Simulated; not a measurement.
# Bi2Se3: valence-band photoemission, part 3 of 3

Wanted: projected DOS of Bi2Se3, weighted into photoemission and X-ray emission spectra, at several levels of theory.

From the literature, measured:
- Band energy, Se-resolved valence DOS peak, binding energy below Fermi level: 1.7 eV (standing-wave HAXPES at 3000 eV; commercial crystal cleaved in situ, naturally electron doped; 300 K; broad feature from standing-wave decomposition, cross-section weighted; electron-doped crystal, theory shifted 0.4 eV to higher binding energy to match). “Orbital contributions in the element-resolved valence electronic structure of Bi2Se3”, 2021, arxiv:2108.01833.

DFT, r2SCAN, plane-wave PAW, default files, scalar-relativistic (the session's first sound run).

So far, pressure (GPa): step 2 (the base run) 1.40.

## Step 4: With PBEsol

This step: DFT, PBEsol, plane-wave PAW, default files, scalar-relativistic.

The run is repeated with PBEsol on the same cell, to see how much the levels hang on the functional.

Input file input.yaml:

```yaml
crystal:
  lattice:
    - [2.0715, 1.1959810826, 9.5453333333]
    - [-2.0715, 1.1959810826, 9.5453333333]
    - [0.0, -2.3919621653, 9.5453333333]
  atoms:
    - { symbol: Bi, position: [0.5992, 0.5992, 0.5992] }
    - { symbol: Bi, position: [0.4008, 0.4008, 0.4008] }
    - { symbol: Se, position: [0.7883, 0.7883, 0.7883] }
    - { symbol: Se, position: [0.2117, 0.2117, 0.2117] }
    - { symbol: Se, position: [0.0, 0.0, 0.0] }
kpoints:
  mp_grid: { grid: [8, 8, 8] }
  band_path:
    path:
      - [[0.0, 0.0, 0.0], [0.5, 0.5, 0.5], [0.822867, 0.177133, 0.5]]
      - [[0.5, -0.177133, 0.177133], [0.5, 0.0, 0.0], [0.0, 0.0, 0.0], [0.338566, -0.338566, 0.0]]
      - [[0.661434, 0.0, 0.338566], [0.5, 0.0, 0.5], [0.0, 0.0, 0.0]]
    npoints: 12
scf:
  occupations: { method: fermi_dirac, width: 0.02 }
  n_extra_bands: 14
hamiltonian:
  xc: pbesol
  pseudopotentials: { kind: paw }
output:
  forces: true
  stress: true
  dos:
    projected: true
    de: 0.05
    e_range: [-30, 12]
    nscf_kmesh: { grid: [12, 12, 12] }
  fatbands: true
```

Run with:

```console
> dft run input.yaml --threads 2 --pin off --max-ram 4096MiB --backend cpu --events-out ev --progress --plain --runs-dir out
```

Numbers of over 12 decimals in the logs are rounded to 6 here.

Log:

```text
[...]
Crystal: 5 atoms, lattice volume = 141.890 Å³
Basis set: ecut = 420 eV, 2743 PW (Γ), FFT grids on a1−a3, a2−a3, a3, exchange–correlation on 60×60×144 points (8 copies of the dense FFT grid, shifted against one another)
Bands: 53, of which v1, the nominal top of the filled ones, is band 39 counted from 1 (38 counted from 0)
Symmetry: 12 space group operations
[...]
k-points: 65 of 512
[...]
SCF iter   1: F=—  HF=-40758.520743 eV  |F-HF|=—  |Δ(HF+E_count)|=         —  Δρ=3.05e-3  dr2=3.49e-2  ethr=1.77e-3  ⟨swp⟩=7.2  Hψ=14481  notcnv=0  defer=165
[...]
SCF iter   8: F=-40758.511693 eV  HF=-40758.511693 eV  |F-HF|=7.35e-9  |Δ(HF+E_count)|=   2.40e-7  Δρ=3.26e-6  dr2=1.45e-8  ethr=1.28e-10  ⟨swp⟩=13.0  Hψ=17811  notcnv=0
SCF 1 converged in 8 iterations: F = -40758.511693 eV  dr2 = 1.45e-8
[...]
NSCF: frozen V_eff on 87 k-points
[...]
SCF converged after 8 iterations
Free energy (F): -40758.511693 eV
[...]
Internal energy: -40758.511671 eV  (E = F + TS)
E sigma→0 (E₀):  -40758.511682 eV
Entropy (-TS):   -0.000022 eV (-0.004 meV/atom)
Fermi energy:    9.002435 eV
[...]
--- Forces (eV/Å), atoms counted from 1 ---
  atom   1  Bi     0.00000000    -0.00000000     0.15412899
  atom   2  Bi     0.00000000     0.00000000    -0.15412899
  atom   3  Se     0.00000000    -0.00000000     0.06169195
  atom   4  Se     0.00000000     0.00000000    -0.06169195
  atom   5  Se    -0.00000000     0.00000000     0.00000000
  max |Σ_I F_I| component: 2.78e-17 eV/Å
--- Stress (GPa, compression-positive) ---
       -0.327095       0.000000       0.000000
        0.000000      -0.327095      -0.000000
        0.000000      -0.000000      -0.299869
  P = ⅓ Tr σ = -0.3180 GPa (-3.180 kbar)
--- Band table (eV; the first three rows and the last of 65) ---
  k-point 0: bands = [... 35 lower, 7.0663, 7.7295, 7.7295, 8.9338, 9.0711, 10.2955, 10.2955, 11.0090, ... 10 higher]
  k-point 1: bands = [... 35 lower, 7.5679, 7.5955, 7.9507, 8.2039, 10.0157, 10.6797, 10.7716, 11.0171, ... 10 higher]
  k-point 2: bands = [... 35 lower, 7.0634, 7.6914, 7.7814, 8.4035, 10.0817, 10.8433, 11.0931, 11.6604, ... 10 higher]
  k-point 64: bands = [... 35 lower, 7.3615, 7.5582, 7.5582, 8.4561, 9.5191, 10.6087, 10.6087, 10.9400, ... 10 higher]
```

Elapsed: 46 s, on 2 threads of Arm Neoverse V2, shared host; peak memory 0.86 GiB.

Numbers from this step:

| Quantity | Value |
| --- | --- |
| free energy | -40758.5117 eV |
| Fermi energy | 9.002 eV |
| gap by band count | 0.1373 eV |
| pressure | -0.3180 GPa |
| gap on the path | 0.138 eV |

Electronic bands along the path, in eV, zero at the Fermi level; v1 is the highest filled band, c1 the lowest empty one:

```
     point     v4     v3     v2     v1    c1    c2    c3    c4
         Γ  -1.94  -1.27  -1.27  -0.07  0.07  1.29  1.29  2.01
   halfway  -1.80  -1.34  -1.34  -0.37  0.36  1.43  1.43  1.98
         T  -1.64  -1.44  -1.44  -0.55  0.52  1.61  1.61  1.94
   halfway  -1.81  -1.77  -1.23  -1.06  1.75  2.19  2.33  2.56
        H2  -2.73  -1.97  -1.14  -0.77  1.54  2.13  2.76  3.69
jump to H0  -2.73  -1.97  -1.14  -0.77  1.54  2.13  2.76  3.69
   halfway  -2.51  -2.22  -1.76  -1.37  2.14  2.45  3.09  3.17
         L  -3.09  -2.24  -1.30  -0.63  0.71  1.82  2.83  3.06
   halfway  -1.94  -1.31  -1.22  -0.60  1.08  1.84  2.09  2.66
         Γ  -1.94  -1.27  -1.27  -0.07  0.07  1.29  1.29  2.01
   halfway  -2.67  -1.18  -0.76  -0.67  1.21  1.56  2.04  3.06
        S0  -3.09  -1.82  -1.30  -0.76  1.54  2.41  2.50  3.94
jump to S2  -3.09  -1.82  -1.30  -0.76  1.54  2.41  2.50  3.94
   halfway  -3.19  -1.31  -0.85  -0.62  1.20  1.45  2.05  3.77
         F  -1.99  -1.97  -1.71  -1.08  1.22  1.84  2.50  2.88
   halfway  -2.01  -1.51  -1.39  -1.11  1.48  2.14  2.21  2.65
         Γ  -1.94  -1.27  -1.27  -0.07  0.07  1.29  1.29  2.01
```

Of the projections kept (Bi s, Bi p, Se s, Se p, not projected), the largest for each band there; the rest of the weight can lie on other orbitals:

```
point         v4         v3         v2         v1         c1         c2         c3         c4
    Γ  Se p 0.81  Se p 0.98  Se p 0.98  Se p 0.85  Bi p 0.76  Bi p 0.79  Bi p 0.79  Bi p 0.62
    T  Se p 0.64  Se p 0.98  Se p 0.98  Se p 0.47  Se p 0.42  Bi p 0.73  Bi p 0.73  Bi p 0.63
   H2  Se p 0.55  Se p 0.89  Se p 0.92  Se p 0.83  Bi p 0.54  Bi p 0.58  Bi p 0.49  Bi p 0.53
   H0  Se p 0.55  Se p 0.89  Se p 0.92  Se p 0.83  Bi p 0.54  Bi p 0.58  Bi p 0.49  Bi p 0.53
    L  Se p 0.71  Se p 0.93  Se p 0.98  Se p 0.85  Bi p 0.66  Bi p 0.66  Bi p 0.43  Se p 0.48
    Γ  Se p 0.81  Se p 0.98  Se p 0.98  Se p 0.85  Bi p 0.76  Bi p 0.79  Bi p 0.79  Bi p 0.62
```

The two runs compared:

```
            quantity  this run  base run  difference
gap on the path (eV)     0.138     0.487      -0.349
```

One result that differs is the gap on the path, 0.138 eV against 0.487 eV.

## Step 5: Other settings

This step: DFT, r2SCAN, plane-wave PAW, default files, scalar-relativistic; changed: scf.n_extra_bands = 2, scf.mixing.preconditioner = "kerker_dos".

Some settings are changed to see whether the read-outs move.

input.yaml, as its differences from that of step 4:

```diff
@@ -13,13 +13,8 @@
   mp_grid: { grid: [8, 8, 8] }
-  band_path:
-    path:
-      - [[0.0, 0.0, 0.0], [0.5, 0.5, 0.5], [0.822867, 0.177133, 0.5]]
-      - [[0.5, -0.177133, 0.177133], [0.5, 0.0, 0.0], [0.0, 0.0, 0.0], [0.338566, -0.338566, 0.0]]
-      - [[0.661434, 0.0, 0.338566], [0.5, 0.0, 0.5], [0.0, 0.0, 0.0]]
-    npoints: 12
 scf:
   occupations: { method: fermi_dirac, width: 0.02 }
-  n_extra_bands: 14
+  n_extra_bands: 2
+  mixing: { preconditioner: kerker_dos }
 hamiltonian:
-  xc: pbesol
+  xc: r2scan
   pseudopotentials: { kind: paw }
@@ -33,2 +28 @@
     nscf_kmesh: { grid: [12, 12, 12] }
-  fatbands: true
```

Log:

```text
[...]
Crystal: 5 atoms, lattice volume = 141.890 Å³
Basis set: ecut = 500 eV, 3587 PW (Γ), FFT grids on a1−a3, a2−a3, a3, exchange–correlation on 128×128×288 points (64 copies of the dense FFT grid, shifted against one another)
Bands: 41, of which v1, the nominal top of the filled ones, is band 39 counted from 1 (38 counted from 0)
Symmetry: 12 space group operations
[...]
k-points: 65 of 512
[...]
SCF iter   1: F=—  HF=-41258.587676 eV  |F-HF|=—  |Δ(HF+E_count)|=         —  Δρ=4.65e-3  dr2=5.89e-2  dr2_τ=1.20e-2  ethr=1.77e-3  ⟨swp⟩=6.0  Hψ=10958  notcnv=0
[...]
SCF iter   8: F=-41258.596403 eV  HF=-41258.596403 eV  |F-HF|=9.55e-9  |Δ(HF+E_count)|=   1.86e-7  Δρ=4.57e-6  dr2=2.59e-8  dr2_τ=1.22e-9  ethr=1.28e-10  ⟨swp⟩=6.1  Hψ=12271  notcnv=0
SCF 1 converged in 8 iterations: F = -41258.596403 eV  dr2 = 2.59e-8
[...]
SCF converged after 8 iterations
Free energy (F): -41258.596403 eV
[...]
Internal energy: -41258.596403 eV  (E = F + TS)
E sigma→0 (E₀):  -41258.596403 eV
Entropy (-TS):   -0.000000 eV (-0.000 meV/atom)
Fermi energy:    9.162626 eV
[...]
--- Forces (eV/Å), atoms counted from 1 ---
  atom   1  Bi     0.00000000    -0.00000000     0.03168618
  atom   2  Bi     0.00000000     0.00000000    -0.03168618
  atom   3  Se     0.00000000     0.00000000    -0.07962317
  atom   4  Se     0.00000000    -0.00000000     0.07962317
  atom   5  Se    -0.00000000    -0.00000000     0.00000000
  max |Σ_I F_I| component: 1.39e-17 eV/Å
--- Stress (GPa, compression-positive) ---
        1.340893       0.000000       0.000000
        0.000000       1.340893      -0.000000
        0.000000      -0.000000       1.528625
  P = ⅓ Tr σ = 1.4035 GPa (14.035 kbar)
--- Band table (eV; the first three rows and the last of 65) ---
  k-point 0: bands = [... 35 lower, 6.9017, 7.5686, 7.5686, 8.9196, 9.4060, 10.4531]
  k-point 1: bands = [... 35 lower, 7.4282, 7.4755, 7.8610, 8.1950, 10.2606, 10.8998]
  k-point 2: bands = [... 35 lower, 7.0475, 7.5248, 7.6699, 8.3593, 10.3525, 11.0922]
  k-point 64: bands = [... 35 lower, 7.3935, 7.3935, 7.4164, 8.5048, 9.7477, 10.7616]
```

Elapsed: 51 s, on 2 threads; peak memory 1.1 GiB; 1.7 min of CPU time.

This step gave:

```
free energy       : -41258.5964 eV
Fermi energy      : 9.163 eV
gap by band count : 0.4864 eV
pressure          : 1.403 GPa
```

Maxima picked by a test of local sharpness, so broad peaks and shoulders can be missing; peaks within 0.45 eV of a curve's cut are left out. Valence peaks, by row:

```
photon energy (eV)  binding energy (eV)  height (% of the maximum within 13 eV)  main shell  its share (%)
              40.8                 24.2                                    4810       Bi 5d          99.99
              40.8                 13.3                                   52.65       Se 4s          56.57
              40.8                10.85                                   23.67       Bi 6s          32.96
              40.8                 3.75                                    98.8       Se 4p          55.99
              40.8                 3.15                                     100       Se 4p          59.34
              40.8                  1.7                                   84.84       Se 4p          84.75
              40.8                  1.1                                   77.74       Se 4p          85.43
               150                 24.2                                    1086       Bi 5d          99.91
               150                13.25                                   150.4       Se 4s          93.03
               150                 10.8                                   52.43       Se 4s          46.65
               150                  3.7                                   90.02       Se 4p          79.26
               150                 3.15                                   93.96       Se 4p          81.17
               150                 1.65                                     100       Se 4p          92.55
               150                  1.1                                   94.76       Se 4p          90.07
              1487                 24.2                                    2168       Bi 5d          99.96
              1487                13.25                                   129.2       Se 4s          88.05
              1487                10.85                                    58.5       Bi 6s          52.04
              1487                  3.7                                   92.67       Se 4p          75.09
              1487                 3.15                                   96.38       Se 4p          77.17
              1487                 1.65                                     100       Se 4p          90.26
              1487                  1.1                                   95.97       Se 4p          86.73
              5415                 24.2                                    1903       Bi 5d          99.96
              5415                13.25                                   153.8       Se 4s           86.1
              5415                10.85                                   82.41       Bi 6s          65.29
              5415                 3.75                                   74.28       Se 4p          51.57
              5415                 3.15                                   75.04       Se 4p          54.76
              5415                  1.6                                   64.44       Se 4p          77.01
              5415                  1.1                                   66.31       Se 4p          69.36
```

Spectra as before, but with a recipe of its own (widths, and in some runs the light), which changes peak heights and what is resolved: Gaussian 0.3 eV, Lorentzian 0.05 eV plus 0.03 times the binding energy, unpolarised light, analyser at 54.7°, Fermi edge at 77 K; some photon energies differ too.

The free energy moves by 0.0 meV an atom against the base run.

## Step 6: Other settings

This step: DFT, r2SCAN, plane-wave PAW, default files, scalar-relativistic; changed: scf.mixing.preconditioner = "kerker_dos", hamiltonian.pseudopotentials = {"kind": "nc", "accuracy": "standard"}.

Some settings are changed to see whether the read-outs move.

input.yaml, as its differences from that of step 5:

```diff
@@ -15,3 +15,3 @@
   occupations: { method: fermi_dirac, width: 0.02 }
-  n_extra_bands: 2
+  n_extra_bands: 14
   mixing: { preconditioner: kerker_dos }
@@ -19,3 +19,3 @@
   xc: r2scan
-  pseudopotentials: { kind: paw }
+  pseudopotentials: { kind: nc, accuracy: standard }
 output:
```

Log:

```text
Warning: hamiltonian.xc reads the kinetic-energy density τ on the library's norm-conserving files, and those of Bi, Se were made for PBE. This build holds files of Bi, Se that were made for r²SCAN, which a deck under this functional can read where it names no table (hamiltonian.pseudopotentials.accuracy or source), types no xc_functional and has no exact exchange, max_exx_coeff or level of output.embedding that keeps them out. To compare such runs, type hamiltonian.pseudopotentials: {kind: paw, frozen_core: stored} on both or, where PAW refuses one, {kind: nc, accuracy: standard}
[...]
Crystal: 5 atoms, lattice volume = 141.890 Å³
Basis set: ecut = 1170.089609 eV, 12917 PW (Γ), FFT grids on a1−a3, a2−a3, a3, exchange–correlation on 192×192×480 points (64 copies of the dense FFT grid, shifted against one another)
Bands: 53, of which v1, the nominal top of the filled ones, is band 39 counted from 1 (38 counted from 0)
Symmetry: 12 space group operations
[...]
k-points: 65 of 512
[...]
SCF iter   1: F=—  HF=-14528.378474 eV  |F-HF|=—  |Δ(HF+E_count)|=         —  Δρ=3.23e-2  dr2=5.07e0  dr2_τ=5.30e-1  ethr=3.10e-3  ⟨swp⟩=7.2  Hψ=14472  notcnv=0  defer=176
[...]
SCF iter  11: F=-14527.793677 eV  HF=-14527.793677 eV  |F-HF|=5.11e-10  |Δ(HF+E_count)|=   1.28e-8  Δρ=1.44e-6  dr2=1.68e-9  dr2_τ=4.00e-9  ethr=1.28e-10  ⟨swp⟩=14.3  Hψ=18932  notcnv=0
SCF 1 converged in 11 iterations: F = -14527.793677 eV  dr2 = 1.68e-9
[...]
SCF converged after 11 iterations
Free energy (F): -14527.793677 eV
[...]
Internal energy: -14527.793677 eV  (E = F + TS)
E sigma→0 (E₀):  -14527.793677 eV
Fermi energy:    9.267032 eV
[...]
--- Forces (eV/Å), atoms counted from 1 ---
  atom   1  Bi     0.00000000     0.00000000    -0.02275132
  atom   2  Bi     0.00000000    -0.00000000     0.02275132
  atom   3  Se     0.00000000     0.00000000    -0.19086343
  atom   4  Se     0.00000000    -0.00000000     0.19086343
  atom   5  Se     0.00000000    -0.00000000     0.00000000
  max |Σ_I F_I| component: 2.78e-17 eV/Å
--- Stress (GPa, compression-positive) ---
        0.414992       0.000000       0.000000
        0.000000       0.414992      -0.000000
        0.000000      -0.000000       0.548280
  P = ⅓ Tr σ = 0.4594 GPa (4.594 kbar)
--- Band table (eV; the first three rows and the last of 65) ---
  k-point 0: bands = [... 35 lower, 7.1187, 7.8075, 7.8075, 9.0196, 9.5146, 10.6071, 10.6071, 11.4109, ... 10 higher]
  k-point 1: bands = [... 35 lower, 7.6351, 7.6619, 8.0193, 8.3179, 10.3826, 11.0317, 11.0694, 11.3910, ... 10 higher]
  k-point 2: bands = [... 35 lower, 7.1870, 7.7549, 7.8773, 8.4637, 10.4860, 11.1931, 11.4036, 12.0362, ... 10 higher]
  k-point 64: bands = [... 35 lower, 7.4760, 7.6333, 7.6333, 8.6273, 9.8790, 10.9120, 10.9120, 11.3023, ... 10 higher]
```

The job ended after 3.8 min (2 threads; peak memory 3.4 GiB).

This step gave:

| Item | Value |
| --- | --- |
| free energy | -14527.7937 eV |
| Fermi energy | 9.267 eV |
| gap by band count | 0.4950 eV |
| pressure | 0.4594 GPa |
| share of occupied states in no projected shell | 0.0032 of the occupied states in the window |

Simulated valence spectra by photon energy, shown to 13 eV, since a deeper line would dwarf them at some energies; the 100 % can be that line's tail at the edge; this run's widths, added to any smearing of the DOS itself: Gaussian 0.6 eV, Lorentzian 0.1 eV plus 0.03 an eV of depth. Table of intensity by binding energy, zero at the Fermi level; values in % of the maximum within 13 eV:

```
binding energy (eV)  60 eV  1486.7 eV  5950 eV  8047.8 eV
               -1.0   4.01       1.67     1.23       1.08
               -0.5   4.42       2.28     1.61       1.41
                0.0   5.53       4.60     3.01       2.64
                0.5   13.9       26.0     15.8       13.8
                1.0   36.0       82.0     47.5       41.1
                1.5   46.9       99.8     54.6       46.0
                2.0   47.8       87.3     49.8       42.3
                2.5   51.9       79.9     52.1       46.1
                3.0   62.7       89.7     62.6       56.3
                3.5   64.7       88.7     63.8       57.8
                4.0   60.1       78.4     58.1       53.0
                4.5   46.8       57.1     43.4       39.9
                5.0   34.4       37.9     30.0       27.7
                5.5   24.2       23.7     19.3       17.9
                6.0   11.7       7.70     6.43       5.95
                6.5   8.98       3.79     3.36       3.10
                7.0   8.89       3.21     3.00       2.80
                7.5   9.27       3.18     3.13       2.95
                8.0   9.90       3.48     3.61       3.46
                8.5   10.9       4.31     4.77       4.68
                9.0   13.3       7.33     8.86       9.00
                9.5   18.6       15.0     19.3       20.0
               10.0   24.5       24.4     32.2       33.8
               10.5   34.3       41.7     56.5       59.8
               11.0   41.6       57.7     80.4       85.7
               11.5   36.9       50.5     71.2       76.2
               12.0   30.7       28.3     37.5       39.3
               12.5   45.8       34.5     40.9       41.1
```

Spectra as before, but with a recipe of its own (widths, and in some runs the light), which changes peak heights and what is resolved: Gaussian 0.6 eV, Lorentzian 0.1 eV plus 0.03 times the binding energy, linear light, analyser at 0°, Fermi edge at 20 K; some photon energies differ too.

## Step 7: Summary of results

```yaml
least_gap_on_the_mesh_and_the_path: 0.49 eV
strongest_listed_peak_within_13_ev_of_the_zero_at_1486p7_ev: 1.1 eV binding, mostly Se 4p
r2scan_99_s_on_2_threads: gap 0.49 eV, highest Al Kα peak within 13 eV at 1.1 eV (Se 4p)
pbesol_46_s_on_2_threads: gap 0.14 eV, highest Al Kα peak within 13 eV at 12.6 eV (Se 4s)
other_settings_51_s_on_2_threads: gap 0.49 eV, highest Al Kα peak within 13 eV at 1.6 eV (Se 4p)
other_settings_2_3p8_min_on_2_threads: gap 0.49 eV, highest Al Kα peak within 13 eV at 1.4 eV (Se 4p)
```

Bi2Se3 is an insulator or semiconductor at the base level (gap 0.49 eV), and its valence spectrum changes with photon energy as the shells' cross sections do. At 1486.7 eV the valence spectrum has its highest listed peaks within 13 eV at 1.1 eV (Se 4p), 1.6 eV (Se 4p), 1.9 eV (Se 4p), 3.1 eV (Se 4p) and 3.8 eV (Se 4p), and the deeper Bi 5d line at 24.2 eV is higher still (without the spin–orbit splitting that a measurement shows). The shell named is the one with most of the intensity, cross sections included, not always the one with most states there. With PBEsol, the gap goes from 0.49 to 0.14 eV. No difference from the measured values is worked out, since they weren't matched one to one with these outputs. At 150 eV the area is led by Bi 5d (67 %), at 5414.7 eV by Bi 5d (79 %). Kohn–Sham levels aren't quasiparticle energies, so peak positions are approximate. Semilocal functionals underbind filled localised shells, so the Bi 5d peak should lie deeper in a measurement, and spin–orbit coupling splits d and f lines of heavy atoms. Each run has its own recipe for the spectra (widths, photon energies, in some runs the light), so peak heights and places can differ between runs for that reason too. Semilocal Kohn–Sham gaps are too small as a rule. Runs of this task that aren't shown: a run on the same cell and settings as one shown. Where the gap is narrow, the read-outs count from the Fermi level, which lies inside the gap. Spin–orbit coupling is left out, which matters for the heavy atoms here.

[Logs are printed without paths, hosts, clocks, repeated set-up lines and the standing remarks that a program may print on its own settings, such as how far it seeks lower states.]

[Hosts, paths, dates, database ids (printed as entryN), source tags and the programs' standing remarks are cut or masked in the printed files.]

[Maps of the electrostatic potential energy from the program leave out the sawtooth potential of an applied field or a dipole correction, so their vacuum need not be flat; work functions include it.]

[Peak lists hold at most the 14 tallest peaks of each spectrum; further lines can be left out.]
